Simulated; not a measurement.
**V_O (+1) in a 80-atom cell of Al2O3 (R-3c)**

One charge state (+1) of a vacancy in Al2O3 (R-3c), run in a cell of 80 host atoms with 1 O taken out.

Calculated with an electronic-structure code; plane-wave PAW DFT, PBEsol; relaxation and single points of a defect supercell at fixed charge in a uniform background.

## Step 1: The structure

The cell holds 79 atoms: 32 Al and 47 O. Cell: a = 9.970 Å, b = 9.970 Å, c = 9.970 Å, α = 55.3°, β = 55.3°, γ = 55.3°. It derives from Al2O3 (space group R-3c). Nearest the centre at fractional (0.625, 0.278, 0.472): Al41 at 1.81 Å, Al2 at 1.81 Å, Al53 at 1.91 Å, Al52 at 1.91 Å, O16 at 2.45 Å, O79 at 2.45 Å, O57 at 2.55 Å, O18 at 2.55 Å. The cell carries charge +1.

Coordinates:

```xyz
79
Lattice="4.6301 2.6732 8.4150 -4.6301 2.6732 8.4150 0.0000 -5.3464 8.4150" Properties=species:S:1:pos:R:3 pbc="T T T"
Al    0.0000    0.0000    8.1788
Al    0.0000    0.0000   10.7549
Al    0.0000    0.0000    1.8675
Al    0.0000    0.0000    4.4437
O     0.8990   -1.3366    5.2594
O     1.6070    0.1103    7.3631
O    -1.6070   -0.1103    5.2594
O     0.7080    1.4469    5.2594
O    -0.7080   -1.4469    7.3631
O    -0.8990    1.3366    7.3631
Al    0.0000   -2.6732   12.3863
Al    0.0000   -2.6732   14.9624
Al    0.0000   -2.6732    6.0750
Al    0.0000   -2.6732    8.6512
O     0.8990   -4.0098    9.4669
O     1.6070   -2.5629   11.5706
O    -1.6070   -2.7835    9.4669
O     0.7080   -1.2263    9.4669
O    -0.7080   -4.1201   11.5706
O    -0.8990   -1.3366   11.5706
Al   -2.3151    1.3366   12.3863
Al   -2.3151    1.3366   14.9624
Al   -2.3151    1.3366    6.0750
Al   -2.3151    1.3366    8.6512
O    -1.4160    0.0000    9.4669
O    -0.7080    1.4469   11.5706
O    -3.9221    1.2263    9.4669
O    -1.6070    2.7835    9.4669
O    -3.0231   -0.1103   11.5706
O    -3.2141    2.6732   11.5706
Al   -2.3151   -1.3366   16.5938
Al   -2.3151   -1.3366   19.1699
Al   -2.3151   -1.3366   10.2825
Al   -2.3151   -1.3366   12.8587
O    -1.4160   -2.6732   13.6744
O    -0.7080   -1.2263   15.7781
O    -3.9221   -1.4469   13.6744
O    -1.6070    0.1103   13.6744
O    -3.0231   -2.7835   15.7781
O    -3.2141    0.0000   15.7781
Al    2.3151    1.3366   12.3863
Al    2.3151    1.3366   14.9624
Al    2.3151    1.3366    6.0750
Al    2.3151    1.3366    8.6512
O     3.2141    0.0000    9.4669
O     3.9221    1.4469   11.5706
O     0.7080    1.2263    9.4669
O     3.0231    2.7835    9.4669
O     1.4160    2.6732   11.5706
Al    2.3151   -1.3366   16.5938
Al    2.3151   -1.3366   19.1699
Al    2.3151   -1.3366   10.2825
Al    2.3151   -1.3366   12.8587
O     3.2141   -2.6732   13.6744
O     3.9221   -1.2263   15.7781
O     0.7080   -1.4469   13.6744
O     3.0231    0.1103   13.6744
O     1.6070   -2.7835   15.7781
O     1.4160    0.0000   15.7781
Al    0.0000    2.6732   16.5938
Al    0.0000    2.6732   19.1699
Al    0.0000    2.6732   10.2825
Al    0.0000    2.6732   12.8587
O     0.8990    1.3366   13.6744
O     1.6070    2.7835   15.7781
O    -1.6070    2.5629   13.6744
O     0.7080    4.1201   13.6744
O    -0.7080    1.2263   15.7781
O    -0.8990    4.0098   15.7781
Al    0.0000    0.0000   20.8013
Al    0.0000    0.0000   23.3774
Al    0.0000    0.0000   14.4900
Al    0.0000    0.0000   17.0662
O     0.8990   -1.3366   17.8818
O     1.6070    0.1103   19.9856
O    -1.6070   -0.1103   17.8818
O     0.7080    1.4469   17.8818
O    -0.7080   -1.4469   19.9856
O    -0.8990    1.3366   19.9856
```

Screening for the image-charge correction: ε∞ = (3.29, 3.29, 3.26), ε0 = (9.66, 9.66, 11.75), from a response run on this crystal (DFPT, PBEsol) at that run's own cell.

The relaxed host is scaled by −3.0 % along all axes; the dielectric constants are those of the unstrained host.

The cell's shortest repeat is 9.3 Å.

The run is spin-polarised, with the moment locked to 1 μB.

## Step 2: Relaxation, PBEsol

Random displacements of about 0.05 Å break the site symmetry at the start, so that the relaxation can reach a distorted minimum if there is one. Forces are taken at one point at (¼, ¼, ¼). The cell holds 1 electron fewer than the neutral one, with a uniform background that keeps it neutral on the whole. The electron count is odd, so at least one spin is unpaired; this run locks the moment at 1 μB.

Input file qp1_M1.relax/input.yaml:

```yaml
crystal:
  lattice:
    - [2.31505308, 1.33659652, 4.20749386]
    - [-2.31505308, 1.33659652, 4.20749386]
    - [0.0, -2.67319304, 4.20749386]
  atoms:
    - { symbol: Al, position: [0.6479532, 0.6479532, 0.6479532] }
    - { symbol: Al, position: [0.8520468, 0.8520468, 0.8520468] }
    - { symbol: Al, position: [0.1479532, 0.1479532, 0.1479532] }
    - { symbol: Al, position: [0.3520468, 0.3520468, 0.3520468] }
    - { symbol: O, position: [0.44416831, 0.05583169, 0.75] }
    - { symbol: O, position: [0.94416831, 0.25, 0.55583169] }
    - { symbol: O, position: [0.05583169, 0.75, 0.44416831] }
    - { symbol: O, position: [0.75, 0.44416831, 0.05583169] }
    - { symbol: O, position: [0.25, 0.55583169, 0.94416831] }
    - { symbol: O, position: [0.55583169, 0.94416831, 0.25] }
  supercell: [2, 2, 2]
  defects: [{ vacancy: 48 }]
total_charge: 1
basis:
  ecutwfc: 420
  xc_grid: 2
hamiltonian:
  xc: pbesol
  pseudopotentials: { kind: paw, paw: { folder: soft_1 }, xc_functional: pbe }
kpoints:
  mp_grid: { grid: [1, 1, 1], shift: [0.25, 0.25, 0.25] }
magnetization:
  spin_polarized: true
  initial_magnetization: 1
  spin_locking: { lock_magnetization: hard }
scf:
  occupations: { method: fixed }
  max_iter: 60
output:
  forces: true
  charged_corrections: { epsilon: [3.29, 3.29, 3.26], static_epsilon: [9.66, 9.66, 11.75] }
relax:
  f_tol: 0.02
  max_steps: 80
  random_displacement: { amplitude: 0.05, seed: 7628 }
checkpoint:
  write: "../qp1_M1.relax.run"
  compress: false
  write_wavefunctions: true
  write_every: 100000
```

The run is started by

```sh
$ dft run input.yaml --threads 4 --pin off --max-ram 7536MiB --backend cpu --events-out ev --progress --plain --runs-dir out
```

Numbers of over 12 decimals in the logs are rounded to 6 here.

Output:

```text
[... repeated set-up lines and file paths are left out, and long positions are rounded to six places ...]
Engine: dft, aarch64-unknown-linux-gnu
Pseudopotentials: kind: paw
Pseudopotential: Al, paw, valence charge 3, recommended cutoff 420 eV (normal), soft_1/Al.paw
Pseudopotential: O, paw, valence charge 6, recommended cutoff 420 eV (normal), soft_1/O.paw
Functional definition: PBEsol
  exchange = pbesol_x
  correlation = pbesol_c
Crystal: 79 atoms, lattice volume = 624.922 Å³
Basis set: ecut = 420 eV, 12233 PW (Γ), exchange–correlation on 144×144×144 points (8 copies of the dense FFT grid, shifted against one another)
Bands: 268, of which v1, the nominal top of the filled ones, is band 189 counted from 1 (188 counted from 0)
Symmetry: 1 space group operations
k-points: 1
Non-local potential: Al, projectors of the file, l = 0: 2, l = 1: 2, l = 2: 1
Non-local potential: O, projectors of the file, l = 0: 2, l = 1: 2, l = 2: 1
PAW form: soft (Blöchl's): semilocal exchange-correlation on the pseudo side does not see the compensation charge
PAW frozen core: Al, regenerated for the run's functional, and the local potential with it (the file was generated under x = pbe(κ = 0.804, μ = 0.219515), c = pbe(β = 0.066725))
PAW frozen core: O, regenerated for the run's functional, and the local potential with it (the file was generated under x = pbe(κ = 0.804, μ = 0.219515), c = pbe(β = 0.066725))
PAW one-centre angular grid: Al, 110 points (default); XC on 64 Gauss nodes
PAW one-centre angular grid: O, 110 points (default); XC on 64 Gauss nodes
Initial density: superposition of atomic densities (chi_scale 0.1, normalization cell, long waves kept (reshape's long-wave potential 0.20 eV rms))
Starting moments: Σ|m| = 1 μB on 79 of 79 sites
Initial wavefunctions: pseudopotential atomic-orbital guess
Functional: x = pbesol(κ = 0.804, μ = 0.123457), c = pbesol(β = 0.046)
SCF iter   1: F=—  HF=-43302.657434 eV  |F-HF|=—  |Δ(HF+E_count)|=         —  Δρ=7.00e-2 (↑6.88e-2 ↓7.00e-2)  dr2=1.09e2  dr2_m=9.97e-2  M=1.000 μB ∫|m|=1.016 μB  β_m=0.30  ethr=3.10e-3  ⟨swp⟩=4.0  Hψ=1646  notcnv=0  defer=150
preconditioner: auto → Resta (q_TF=auto, 2.508 Å⁻¹)  ε∞=3.2  [insulator: Δε(μ)=3.571 eV  Ē_g=19.363 eV  n_scr=168 (ndim 8)  ℏωp=28.8 eV  f_vac=0.000  ε∞_Penn≈3.2]
spin=Collinear: Resta preconditioning applied to the charge; magnetization (m = ρ↑ − ρ↓) channel mixes plain (no charge-response kernel on spin).
SCF iter   2: F=—  HF=-43278.082484 eV  |F-HF|=—  |Δ(HF+E_count)|=    2.46e1  Δρ=3.38e-2 (↑3.31e-2 ↓3.38e-2)  dr2=2.73e1  dr2_m=5.02e-2  M=1.000 μB ∫|m|=1.014 μB  β_m=0.44  ethr=3.10e-3  ⟨swp⟩=2.5  Hψ=916  notcnv=0  defer=151
SCF iter   3: F=—  HF=-43270.143797 eV  |F-HF|=—  |Δ(HF+E_count)|=    7.94e0  Δρ=1.33e-2 (↑1.32e-2 ↓1.33e-2)  dr2=2.06e0  dr2_m=7.70e-3  M=1.000 μB ∫|m|=1.040 μB  β_m=0.70  ethr=3.10e-3  ⟨swp⟩=2.5  Hψ=825  notcnv=0  defer=152
SCF iter   4: F=—  HF=-43269.712988 eV  |F-HF|=—  |Δ(HF+E_count)|=   4.31e-1  Δρ=1.06e-3 (↑1.06e-3 ↓9.94e-4)  dr2=1.85e-2  dr2_m=9.19e-5  M=1.000 μB ∫|m|=1.038 μB  β_m=0.75  ethr=5.47e-4  ⟨swp⟩=2.0  Hψ=557  notcnv=0  defer=155
SCF iter   5: F=—  HF=-43269.717792 eV  |F-HF|=—  |Δ(HF+E_count)|=   4.80e-3  Δρ=4.39e-4 (↑4.39e-4 ↓4.34e-4)  dr2=3.16e-3  dr2_m=1.34e-5  M=1.000 μB ∫|m|=1.030 μB  β_m=0.76  ethr=4.91e-6  ⟨swp⟩=2.5  Hψ=755  notcnv=0  defer=155
SCF iter   6: F=—  HF=-43269.718574 eV  |F-HF|=—  |Δ(HF+E_count)|=   7.81e-4  Δρ=2.06e-4 (↑2.06e-4 ↓2.01e-4)  dr2=7.45e-4  dr2_m=2.36e-6  M=1.000 μB ∫|m|=1.029 μB  β_m=0.76  ethr=8.39e-7  ⟨swp⟩=2.0  Hψ=827  notcnv=0  defer=155
SCF iter   7: F=—  HF=-43269.718630 eV  |F-HF|=—  |Δ(HF+E_count)|=   5.60e-5  Δρ=6.49e-5 (↑6.49e-5 ↓6.10e-5)  dr2=7.95e-5  dr2_m=3.78e-7  M=1.000 μB ∫|m|=1.029 μB  β_m=0.87  ethr=1.98e-7  ⟨swp⟩=2.5  Hψ=595  notcnv=0  defer=155
SCF iter   8: F=—  HF=-43269.718662 eV  |F-HF|=—  |Δ(HF+E_count)|=   3.24e-5  Δρ=2.96e-5 (↑2.83e-5 ↓2.96e-5)  dr2=1.47e-5  dr2_m=2.57e-8  M=1.000 μB ∫|m|=1.028 μB  β_m=0.71  ethr=2.65e-9  ⟨swp⟩=4.0  Hψ=1500  notcnv=0
SCF iter   9: F=-43269.718662 eV  HF=-43269.718662 eV  |F-HF|=1.43e-7  |Δ(HF+E_count)|=   6.10e-7  Δρ=4.67e-6 (↑4.67e-6 ↓4.18e-6)  dr2=2.44e-7  dr2_m=4.66e-9  M=1.000 μB ∫|m|=1.028 μB  ethr=2.65e-9  ⟨swp⟩=3.0  Hψ=1239  notcnv=0
SCF 1 converged in 9 iterations: F = -43269.718662 eV  dr2 = 2.44e-7
  greatest PAW one-centre occupation: 0.862 electrons in one spin orbital (limit 2), on the O atom at site 17 (counted from 0), in its partial waves of l = 0
relax step   1: F+E_penalty+E_count = -43269.71866184 eV  Δ(F+E_penalty+E_count) = +0.000e0 eV  max|allowed force component| = 2.615e0 eV/Å  Δτ_max = 0.0000 Å  (9 SCF iters, dr2 threshold 1.00e-5 eV, accepted)
[... the SCF cycles and remarks between the steps are left out from here to the last step ...]
relax step   2: F+E_penalty+E_count = -43271.52990342 eV  Δ(F+E_penalty+E_count) = -1.811e0 eV  max|allowed force component| = 1.547e0 eV/Å  Δτ_max = 0.0538 Å  (5 SCF iters, dr2 threshold 1.00e-4 eV, accepted)
relax step   3: F+E_penalty+E_count = -43272.78556220 eV  Δ(F+E_penalty+E_count) = -1.256e0 eV  max|allowed force component| = 6.923e-2 eV/Å  Δτ_max = 0.0739 Å  (6 SCF iters, dr2 threshold 1.00e-4 eV, accepted)
SCF iter   1: F=—  HF=-43272.788860 eV  |F-HF|=—  |Δ(HF+E_count)|=         —  Δρ=2.62e-4 (↑2.62e-4 ↓2.62e-4)  dr2=1.72e-3  dr2_m=1.40e-5  M=1.000 μB ∫|m|=1.024 μB  β_m=0.30  ethr=7.54e-6  ⟨swp⟩=5.0  Hψ=1058  notcnv=0  defer=155
SCF iter   2: F=—  HF=-43272.788538 eV  |F-HF|=—  |Δ(HF+E_count)|=   3.22e-4  Δρ=1.81e-4 (↑1.81e-4 ↓1.79e-4)  dr2=7.98e-4  dr2_m=8.02e-6  M=1.000 μB ∫|m|=1.024 μB  β_m=0.61  ethr=4.56e-7  ⟨swp⟩=1.5  Hψ=553  notcnv=0  defer=155
SCF iter   3: F=—  HF=-43272.788307 eV  |F-HF|=—  |Δ(HF+E_count)|=   2.31e-4  Δρ=3.19e-5 (↑3.19e-5 ↓3.10e-5)  dr2=1.56e-5  dr2_m=2.23e-7  M=1.000 μB ∫|m|=1.024 μB  β_m=0.63  ethr=2.12e-7  ⟨swp⟩=2.0  Hψ=671  notcnv=0  defer=154
SCF iter   4: F=—  HF=-43272.788573 eV  |F-HF|=—  |Δ(HF+E_count)|=   2.66e-4  Δρ=1.25e-5 (↑1.25e-5 ↓1.18e-5)  dr2=2.25e-6  dr2_m=2.37e-8  M=1.000 μB ∫|m|=1.024 μB  β_m=0.76  ethr=4.13e-9  ⟨swp⟩=2.0  Hψ=716  notcnv=0  defer=149
iter 5 did not close the SCF: its close was put off for a magnetic moment that had not settled (scf_convergence_deferred on its scf_iter line)
SCF iter   5: F=-43272.788573 eV  HF=-43272.788573 eV  |F-HF|=3.90e-8  |Δ(HF+E_count)|=   1.54e-7  Δρ=2.62e-6 (↑2.49e-6 ↓2.62e-6)  dr2=9.55e-8  dr2_m=1.53e-9  M=1.000 μB ∫|m|=1.024 μB  β_m=0.74  ethr=2.65e-11  ⟨swp⟩=2.0  Hψ=1653  notcnv=0
iter 6 did not close the SCF: its close was put off for a magnetic moment that had not settled (scf_convergence_deferred on its scf_iter line)
SCF iter   6: F=-43272.788573 eV  HF=-43272.788573 eV  |F-HF|=1.09e-10  |Δ(HF+E_count)|=   2.74e-9  Δρ=9.07e-7 (↑8.65e-7 ↓9.07e-7)  dr2=1.11e-8  dr2_m=4.31e-10  M=1.000 μB ∫|m|=1.024 μB  β_m=0.77  ethr=2.53e-11  ⟨swp⟩=2.0  Hψ=1337  notcnv=0
SCF iter   7: F=-43272.788573 eV  HF=-43272.788573 eV  |F-HF|=4.87e-10  |Δ(HF+E_count)|=   4.48e-9  Δρ=3.24e-7 (↑3.24e-7 ↓3.21e-7)  dr2=1.73e-9  dr2_m=6.63e-11  M=1.000 μB ∫|m|=1.024 μB  ethr=2.94e-12  ⟨swp⟩=1.0  Hψ=1305  notcnv=0
SCF 4 converged in 7 iterations: F = -43272.788573 eV  dr2 = 1.73e-9
relax step   4: F+E_penalty+E_count = -43272.78857300 eV  Δ(F+E_penalty+E_count) = -3.011e-3 eV  max|allowed force component| = 1.198e-2 eV/Å  Δτ_max = 0.0100 Å  (7 SCF iters, accepted)
NSCF: frozen V_eff on 1 k-points
the band table was solved once a step of the walk had ended and its energy, with any forces and stress, was formed, with the checks that follow a solve (2796 applications of the Hamiltonian). They found nothing against the state; [...]
SCF converged after 7 iterations
Stability checked in part: among states of this total moment the steps that led to this state did not find it unstable. No probe was made; neither looks for a lower state of another moment (fixed_total_moment; see scf.lower_state_search)
Magnetization: 1.0000 μB (189.0000 up, 188.0000 down)
Absolute magnetization: 1.0259 μB (∫|ρ↑−ρ↓|, with the PAW one-centre terms)
Spin contamination: 0.0018 ħ² per cell (⟨S²⟩ above its minimum at these occupations)
Per-site moments (μB) at R_I (Å): [(0.00012344, 0.740667), (0.018756, 0.738469), (0.00011361, 0.742639), [... 76 left out ...]
Free energy (F): -43272.788573 eV
Harris-Foulkes:  -43272.788573 eV  (|F-HF|=4.87e-10)
Internal energy: -43272.788573 eV  (E = F + TS)
E sigma→0 (E₀):  -43272.788573 eV
Fermi energy:    10.725597 (↑ 10.725597, ↓ 8.527979) eV
--- Per-component energies (eV) ---
  E_band       = 753.665689
  E_kinetic    = 9056.154098
  E_local      = -15083.831426  (includes V_loc(G=0)·N_el)
  E_nonlocal   = 2809.767201
  E_hartree    = 5775.561373
  E_xc         = -4639.158474
  E_vxc        = -5360.980139  (∫ρ·V_xc dr)
  E_paw        = -22053.171360  (= ΣΔE_a)
  E_vpaw       = -2218.604264  (= ΣTr[D̂ρ^β])
  E_aug_tail   = 0.037364  (compensation charges beyond the density's cutoff)
  E_ewald      = -19140.418331
  E_core_change = 2.270982  (= ΣΔE_core)
  E_smearing   = -0.000000  (= −TS)
  E_closure    = -0.000000  (closes the sum)
  E_deformation_potential = 20.176299  (in the stress; not in F)
  Σ components = -43272.788573   (vs F -43272.788573, Δ=0.00e0)
--- Forces (eV/Å), atoms counted from 1 ---
  atom   1  Al    -0.00136583     0.00343977    -0.00282937
  atom   2  Al    -0.00122225     0.01010336     0.00207033
  [... 13 atoms left out ...]
  atom  16  O      0.00063275     0.01176612    -0.00037239
  [... 1 atom left out ...]
  atom  18  O      0.00616015     0.00170882     0.00629574
  [... 22 atoms left out ...]
  atom  41  Al    -0.00658999     0.00057635    -0.00875537
  [... 3 atoms left out ...]
  atom  45  O     -0.00575417    -0.00259112     0.00555520
  [... 6 atoms left out ...]
  atom  52  Al     0.00803570    -0.00367495    -0.00434655
  atom  53  Al    -0.00022917    -0.00495532     0.00486440
  [... 3 atoms left out ...]
  atom  57  O      0.00025336    -0.00416383     0.00126489
  [... 6 atoms left out ...]
  atom  64  O     -0.00094915    -0.00101480     0.00251936
  [... 14 atoms left out ...]
  atom  79  O     -0.01197522     0.00269092    -0.00070858
  max |Σ_I F_I| component: 2.39e-5 eV/Å
--- Charged-cell corrections in eV (Makov–Payne, q = +1.000 e, ε = [9.660, 9.660, 11.750]) ---
  F (periodic)     = -43272.788573  (uncorrected; the corrections below are reported, never added to it)
  E_corr1          = +0.235876  (monopole, q²α_M/2ε̄L, of the cell on which ε is isotropic)
  F Makov-Payne    = -43272.552697  (F + E_corr1; no measured alignment; for a localised charge, not one spread in a band: unchecked)
  no potential alignment in this run, which stands beside a crystal: run the host's input off dft write-host-input, and read the two finished runs by dft place-levels (neither reads a slab, a wire or a sheet, whose cell leaves a vacuum)
--- Band table (eV) ---
  k-point 0 ↑: bands = ["-11.1197", "-10.5424", "-10.0787", "-10.0372", [... 260 left out ...] "22.3157", "22.3800", "22.4332", "22.4589"]
  k-point 0 ↓: bands = ["-11.1112", "-10.5336", "-10.0668", "-10.0246", [... 260 left out ...] "22.3500", "22.3913", "22.4502", "22.4699"]
--- Relaxed structure (4 steps of the walk, 4 accepted, 0 SCFs on fresh bases) ---
  F+E_penalty+E_count = -43272.78857300 eV   max|allowed force component| = 1.198e-2 eV/Å
  atoms:
    - { symbol: Al, position: [0.322893, 0.323970, 0.323710] }
    - { symbol: Al, position: [0.420384, 0.429395, 0.424433] }
    [... 13 atoms left out ...]
    - { symbol: O, position: [0.474335, 0.128881, 0.770485] }
    [... 1 atom left out ...]
    - { symbol: O, position: [0.377787, 0.222083, 0.528268] }
    [... 22 atoms left out ...]
    - { symbol: Al, position: [0.828261, 0.326061, 0.321007] }
    [... 3 atoms left out ...]
    - { symbol: O, position: [0.719606, 0.033392, 0.375891] }
    [... 6 atoms left out ...]
    - { symbol: Al, position: [0.571446, 0.064849, 0.579069] }
    - { symbol: Al, position: [0.677098, 0.171378, 0.685610] }
    [... 3 atoms left out ...]
    - { symbol: O, position: [0.870736, 0.222197, 0.528345] }
    [... 6 atoms left out ...]
    - { symbol: O, position: [0.718894, 0.525576, 0.376443] }
    [... 14 atoms left out ...]
    - { symbol: O, position: [0.774235, 0.979978, 0.621542] }
```

Elapsed: 2.1 min, on 4 threads of Arm Neoverse N1, shared host; peak memory 2.1 GiB.

The steps of the relaxation:

```
step  energy less that of the first step (eV)  largest force component (eV/Å)
   1                                   0.0000                          2.6153
   2                                  -1.8112                          1.5472
   3                                  -3.0669                          0.0692
   4                                  -3.0699                          0.0120
```

The atoms that moved most (Å, from the sites as typed, ahead of the random displacement, the mean shift of all atoms taken out):

```
atom      dx      dy      dz  length
Al52   0.034  -0.054  -0.053   0.083
Al53   0.030  -0.057   0.053   0.083
 O79  -0.050   0.034   0.009   0.061
 O16  -0.004   0.060  -0.009   0.061
Al41   0.014   0.037   0.031   0.050
 Al2  -0.038   0.006  -0.030   0.049
 O56   0.010   0.033  -0.035   0.049
 O45  -0.033   0.007   0.035   0.049
```

The largest force component ends at 0.0120 eV/Å, within the tolerance of 0.02 eV/Å. The energy fell by 3.07 eV, counted from the randomly displaced start.

The atoms nearest to the centre after the run:

```
atom  distance (Å)
Al41         1.849
 Al2         1.858
Al53         1.997
Al52         2.000
 O79         2.391
 O16         2.397
 O57         2.507
 O18         2.517
```

[end of part 1 of 2]

[Logs are printed without paths, hosts, clocks, repeated set-up lines and the standing remarks that a program may print on its own settings, such as how far it seeks lower states.]

[Hosts, paths, dates, database ids (printed as entryN), source tags and the programs' standing remarks are cut or masked in the printed files.]

[A defect's name tells the site on which it was built; relaxed atoms can leave that site.]

[For some hosts the program warned that the k-mesh of the response run may be too coarse for force constants and the static dielectric constant; such warnings are not shown here.]
